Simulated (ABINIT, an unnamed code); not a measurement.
# Converging GW for CaO (P6_3/mmc) in ABINIT

Aim: raise bands and screening cutoff together for CaO (P6_3/mmc) and follow gap and time.

Method: LDA and many-body steps on it, plane waves, in ABINIT 10.8.3.

Report form: the programs' logs are mostly left out.

### 1. Starting point

The structure is hexagonal, space group P6_3/mmc (No. 194). Conventional cell: a = 3.992 Å, b = 3.992 Å, c = 4.785 Å, α = 90.00°, β = 90.00°, γ = 120.00°. Ca has 5 O at 2.30 to 2.39 Å nearest. Nearest to O lie 5 Ca at 2.30 to 2.39 Å. Farther neighbours and most contacts between anions are not listed.

As a file:

```cif
data_structure
_symmetry_space_group_name_H-M 'P6_3/mmc'
_symmetry_Int_Tables_number 194
_cell_length_a 3.9920
_cell_length_b 3.9920
_cell_length_c 4.7848
_cell_angle_alpha 90.000
_cell_angle_beta 90.000
_cell_angle_gamma 120.000
_cell_volume 66.03
loop_
_atom_site_label
_atom_site_type_symbol
_atom_site_symmetry_multiplicity
_atom_site_Wyckoff_symbol
_atom_site_fract_x
_atom_site_fract_y
_atom_site_fract_z
_atom_site_occupancy
Ca1 Ca 2 d 0.33333 0.66667 0.75000 1
O1 O 2 c 0.33333 0.66667 0.25000 1
```

The cell and positions are those that the Materials Project relaxed with its own functionals (PBE, PBE+U or r2SCAN), kept fixed. This is not the form that CaO usually takes at ambient conditions.

### 2. Empty states on the mesh, 3×3×2 mesh, 131 bands

This step: ABINIT 10.8.3; DFT, LDA, plane waves, norm-conserving pseudopotentials.

The sums over transitions need many empty states on a uniform mesh; this step solves for them.

run.abi reads:

```
acell 3*1.0 Angstrom
rprim 
  3.991975824494 -0.000000000024 0.000000000000
  -1.995987912227 3.457152475317 0.000000000000
  0.000000000000 0.000000000000 4.784840010000
ntypat 2
znucl 20 8
natom 4
typat 1 1 2 2
xred 
  0.333333333333 0.666666666667 0.750000000000
  0.666666666667 0.333333333333 0.250000000000
  0.333333333333 0.666666666667 0.250000000000
  0.666666666667 0.333333333333 0.750000000000
pp_dirpath "pseudos"
pseudos "Ca.upf, O.upf"
ecut 36
ngkpt 3 3 2
nshiftk 1
shiftk 0 0 0
kptopt 1
chksymbreak 0
irdden 1
istwfk *1
nband 131
prtvol 0
optdriver 6
gwr_task "HDIAGO"
paral_kgb 0
occopt 1
indata_prefix "in"
outdata_prefix "out"
tmpdata_prefix "tmp"
```

Started as:

```
OMP_NUM_THREADS=1 mpirun -n 4 abinit run.abi > log
```

Wall time 2.3 min (4 MPI ranks of Arm Neoverse V2, shared host); peak memory 4.8 GiB; 9 min of CPU time.

This step gave:

```yaml
gap: 3.023 eV
k_of_the_valence_top: 0, 0, 0
k_of_the_conduction_bottom: 0, 0, 0
least_direct_gap: 3.023 eV
k_points_computed: 6
lowest_point_of_the_top_converged_band_above_the_valence_top: 69.7005 eV
```

On this mesh the gap is 3.023 eV.

The density comes from a self-consistent run that is not shown.

### 3. Screening, 3×3×2 mesh, 29 bands, screening to 62.6 eV

The RPA dielectric matrix is built and inverted for each q.

This step: RPA screening on LDA, plane waves, norm-conserving pseudopotentials.

run.abi, as its differences from that of step 2:

```diff
@@ -22,10 +22,11 @@
 chksymbreak 0
-irdden 1
 istwfk *1
-nband 131
-prtvol 0
-optdriver 6
-gwr_task "HDIAGO"
-paral_kgb 0
 occopt 1
+irdwfk 1
+optdriver 3
+nband 29
+ecuteps 2.3
+inclvkb 2
+awtr 1
+symchi 1
 indata_prefix "in"
```

Elapsed: 3.7 s, on 4 MPI ranks; peak memory 0.52 GiB; 15 s of CPU time.

Numbers from this step:

| Quantity | Value |
| --- | --- |
| ε∞ with local fields, on this mesh, along the program's q direction | 3.338 |
| the same without local fields | 3.566 |
| plasma frequency | 25.85 eV |
| plane waves in the screening matrix | 73 |

Local fields lower ε∞ by 6 %. On a Γ-centred mesh this coarse the value itself is usually too large, while a short band sum pulls it down.

### 4. 29 bands, 62.6 eV

The self-energy is evaluated for the states that the input lists, and the levels follow from it, in one-shot runs by the linearised quasiparticle equation.

This step: G0W0 on LDA, plane waves, norm-conserving pseudopotentials.

run.abi, as its differences from that of step 3:

```diff
@@ -25,8 +25,15 @@
 irdwfk 1
-optdriver 3
+optdriver 4
 nband 29
+gwcalctyp 0
+ecutsigx 36
+symsigma 1
+nkptgw 1
+kptgw 
+  0.0000000000 0.0000000000 0.0000000000
+bdgw 
+  15 19
 ecuteps 2.3
-inclvkb 2
-awtr 1
-symchi 1
+irdscr 1
+ppmodel 1
 indata_prefix "in"
```

It took 2.2 s on 4 MPI ranks; peak memory 0.13 GiB; 8.5 s of CPU time.

Numbers from this step:

```yaml
g0w0_gap_on_the_points_computed: 4.989 eV
starting_gap_on_the_mesh: 3.023 eV
k_of_the_valence_top: 0, 0, 0
k_of_the_conduction_bottom: 0, 0, 0
z_at_the_valence_top: 0.772
z_at_the_conduction_bottom: 0.858
least_direct_g0w0_gap_on_the_computed_points: 4.989 eV
```

The gap on the mesh goes from 3.02 eV to 4.99 eV, a correction of +1.97 eV.

### 5. Screening, 3×3×2 mesh, 59 bands, screening to 114.3 eV

This step: RPA screening on LDA, plane waves, norm-conserving pseudopotentials.

run.abi, as its differences from that of step 4:

```diff
@@ -25,15 +25,8 @@
 irdwfk 1
-optdriver 4
-nband 29
-gwcalctyp 0
-ecutsigx 36
-symsigma 1
-nkptgw 1
-kptgw 
-  0.0000000000 0.0000000000 0.0000000000
-bdgw 
-  15 19
-ecuteps 2.3
-irdscr 1
-ppmodel 1
+optdriver 3
+nband 59
+ecuteps 4.2
+inclvkb 2
+awtr 1
+symchi 1
 indata_prefix "in"
```

The job ended after 8.1 s (4 MPI ranks; peak memory 0.6 GiB; 32 s of CPU time).

Numbers from this step:

```
ε∞ with local fields, on this mesh, along the program's q direction : 3.448
the same without local fields                                       : 3.834
plasma frequency                                                    : 25.85 eV
plane waves in the screening matrix                                 : 177
```

### 6. 59 bands, 114.3 eV

This step: G0W0 on LDA, plane waves, norm-conserving pseudopotentials.

run.abi, as its differences from that of step 5:

```diff
@@ -25,8 +25,15 @@
 irdwfk 1
-optdriver 3
+optdriver 4
 nband 59
+gwcalctyp 0
+ecutsigx 36
+symsigma 1
+nkptgw 1
+kptgw 
+  0.0000000000 0.0000000000 0.0000000000
+bdgw 
+  15 19
 ecuteps 4.2
-inclvkb 2
-awtr 1
-symchi 1
+irdscr 1
+ppmodel 1
 indata_prefix "in"
```

The job ended after 2.8 s (4 MPI ranks; peak memory 0.14 GiB; 11 s of CPU time).

Numbers from this step:

```yaml
g0w0_gap_on_the_points_computed: 4.544 eV
starting_gap_on_the_mesh: 3.023 eV
k_of_the_valence_top: 0, 0, 0
k_of_the_conduction_bottom: 0, 0, 0
z_at_the_valence_top: 0.783
z_at_the_conduction_bottom: 0.853
least_direct_g0w0_gap_on_the_computed_points: 4.544 eV
```

Against G0W0 in ABINIT (3×3×2 mesh, 29 bands, screening to 62.6 eV, Godby-Needs plasmon pole), the gap moves by −0.445 eV.

### 7. Screening, 3×3×2 mesh, 123 bands, screening to 176.9 eV

This step: RPA screening on LDA, plane waves, norm-conserving pseudopotentials.

run.abi, as its differences from that of step 6:

```diff
@@ -25,15 +25,8 @@
 irdwfk 1
-optdriver 4
-nband 59
-gwcalctyp 0
-ecutsigx 36
-symsigma 1
-nkptgw 1
-kptgw 
-  0.0000000000 0.0000000000 0.0000000000
-bdgw 
-  15 19
-ecuteps 4.2
-irdscr 1
-ppmodel 1
+optdriver 3
+nband 123
+ecuteps 6.5
+inclvkb 2
+awtr 1
+symchi 1
 indata_prefix "in"
```

Elapsed: 22 s, on 4 MPI ranks; peak memory 0.79 GiB; 88 s of CPU time.

Numbers from this step:

* ε∞ with local fields, on this mesh, along the program's q direction: 3.453
* the same without local fields: 3.856
* plasma frequency: 25.85 eV
* plane waves in the screening matrix: 365

### 8. 123 bands, 176.9 eV

This step: G0W0 on LDA, plane waves, norm-conserving pseudopotentials.

run.abi, as its differences from that of step 7:

```diff
@@ -25,8 +25,15 @@
 irdwfk 1
-optdriver 3
+optdriver 4
 nband 123
+gwcalctyp 0
+ecutsigx 36
+symsigma 1
+nkptgw 1
+kptgw 
+  0.0000000000 0.0000000000 0.0000000000
+bdgw 
+  15 19
 ecuteps 6.5
-inclvkb 2
-awtr 1
-symchi 1
+irdscr 1
+ppmodel 1
 indata_prefix "in"
```

Elapsed: 7 s, on 4 MPI ranks; peak memory 0.78 GiB; 28 s of CPU time.

This step gave:

```
G0W0 gap on the points computed              : 4.61 eV
starting gap on the mesh                     : 3.023 eV
k of the valence top                         : 0, 0, 0
k of the conduction bottom                   : 0, 0, 0
least direct G0W0 gap on the computed points : 4.61 eV
```

Against G0W0 in ABINIT (3×3×2 mesh, 59 bands, screening to 114.3 eV, Godby-Needs plasmon pole), the gap moves by +0.066 eV.

### 9. The runs together

Times are wall times on 4 MPI ranks of Arm Neoverse V2, shared host, good to a factor of about two. A run's time includes the screening step that it read.

```csv
run,mesh,bands,screening cutoff (eV),DFT gap (eV),gap on the mesh (eV),direct (eV),ε∞ used,time
"29 bands, 62.6 eV",3×3×2,29,62.6,3.023,4.989,4.989,3.34,5.9 s
"59 bands, 114.3 eV",3×3×2,59,114.3,3.023,4.544,4.544,3.45,11 s
"123 bands, 176.9 eV",3×3×2,123,176.9,3.023,4.610,4.610,3.45,29 s
```

### 10. Results

```
29 bands, 62.6 eV   : 4.989 eV
59 bands, 114.3 eV  : 4.544 eV
123 bands, 176.9 eV : 4.610 eV
known limits        : not at the basis limit; coarse k mesh
```

**Reading.** From the first rung to the last the gap moves by −0.38 eV for 4.9 times the time. The gap turns back along the series, so no limit is drawn from it. In the G0W0 runs levels were corrected at 1 k point alone, so a gap called «on the mesh» is the least over those, and an edge elsewhere would be missed. The 3×3×2 mesh is coarse for this cell, which bears on the long-range parts of exchange and screening.

[Paths, hosts, dates, memory and timing lines, banners, echoed tables and standing remarks are left out of the program output.]

[Logs are printed without paths, hosts, clocks, repeated set-up lines and the standing remarks that a program may print on its own settings, such as how far it seeks lower states.]

[Runs of the session that timed out or met a known fault of the program may be left out.]

[Hosts, paths, dates, database ids (printed as entryN), source tags and the programs' standing remarks are cut or masked in the printed files.]

[G0W0 gaps are taken among the corrected bands and points alone; a level outside them can change the order at an edge.]

[Where the unnamed code stands beside ABINIT at settings called matched, ABINIT's density can come from a denser mesh and the files from another edition; pairs whose starting gaps differed by over 0.03 eV were left out, so agreement reads better than it is.]
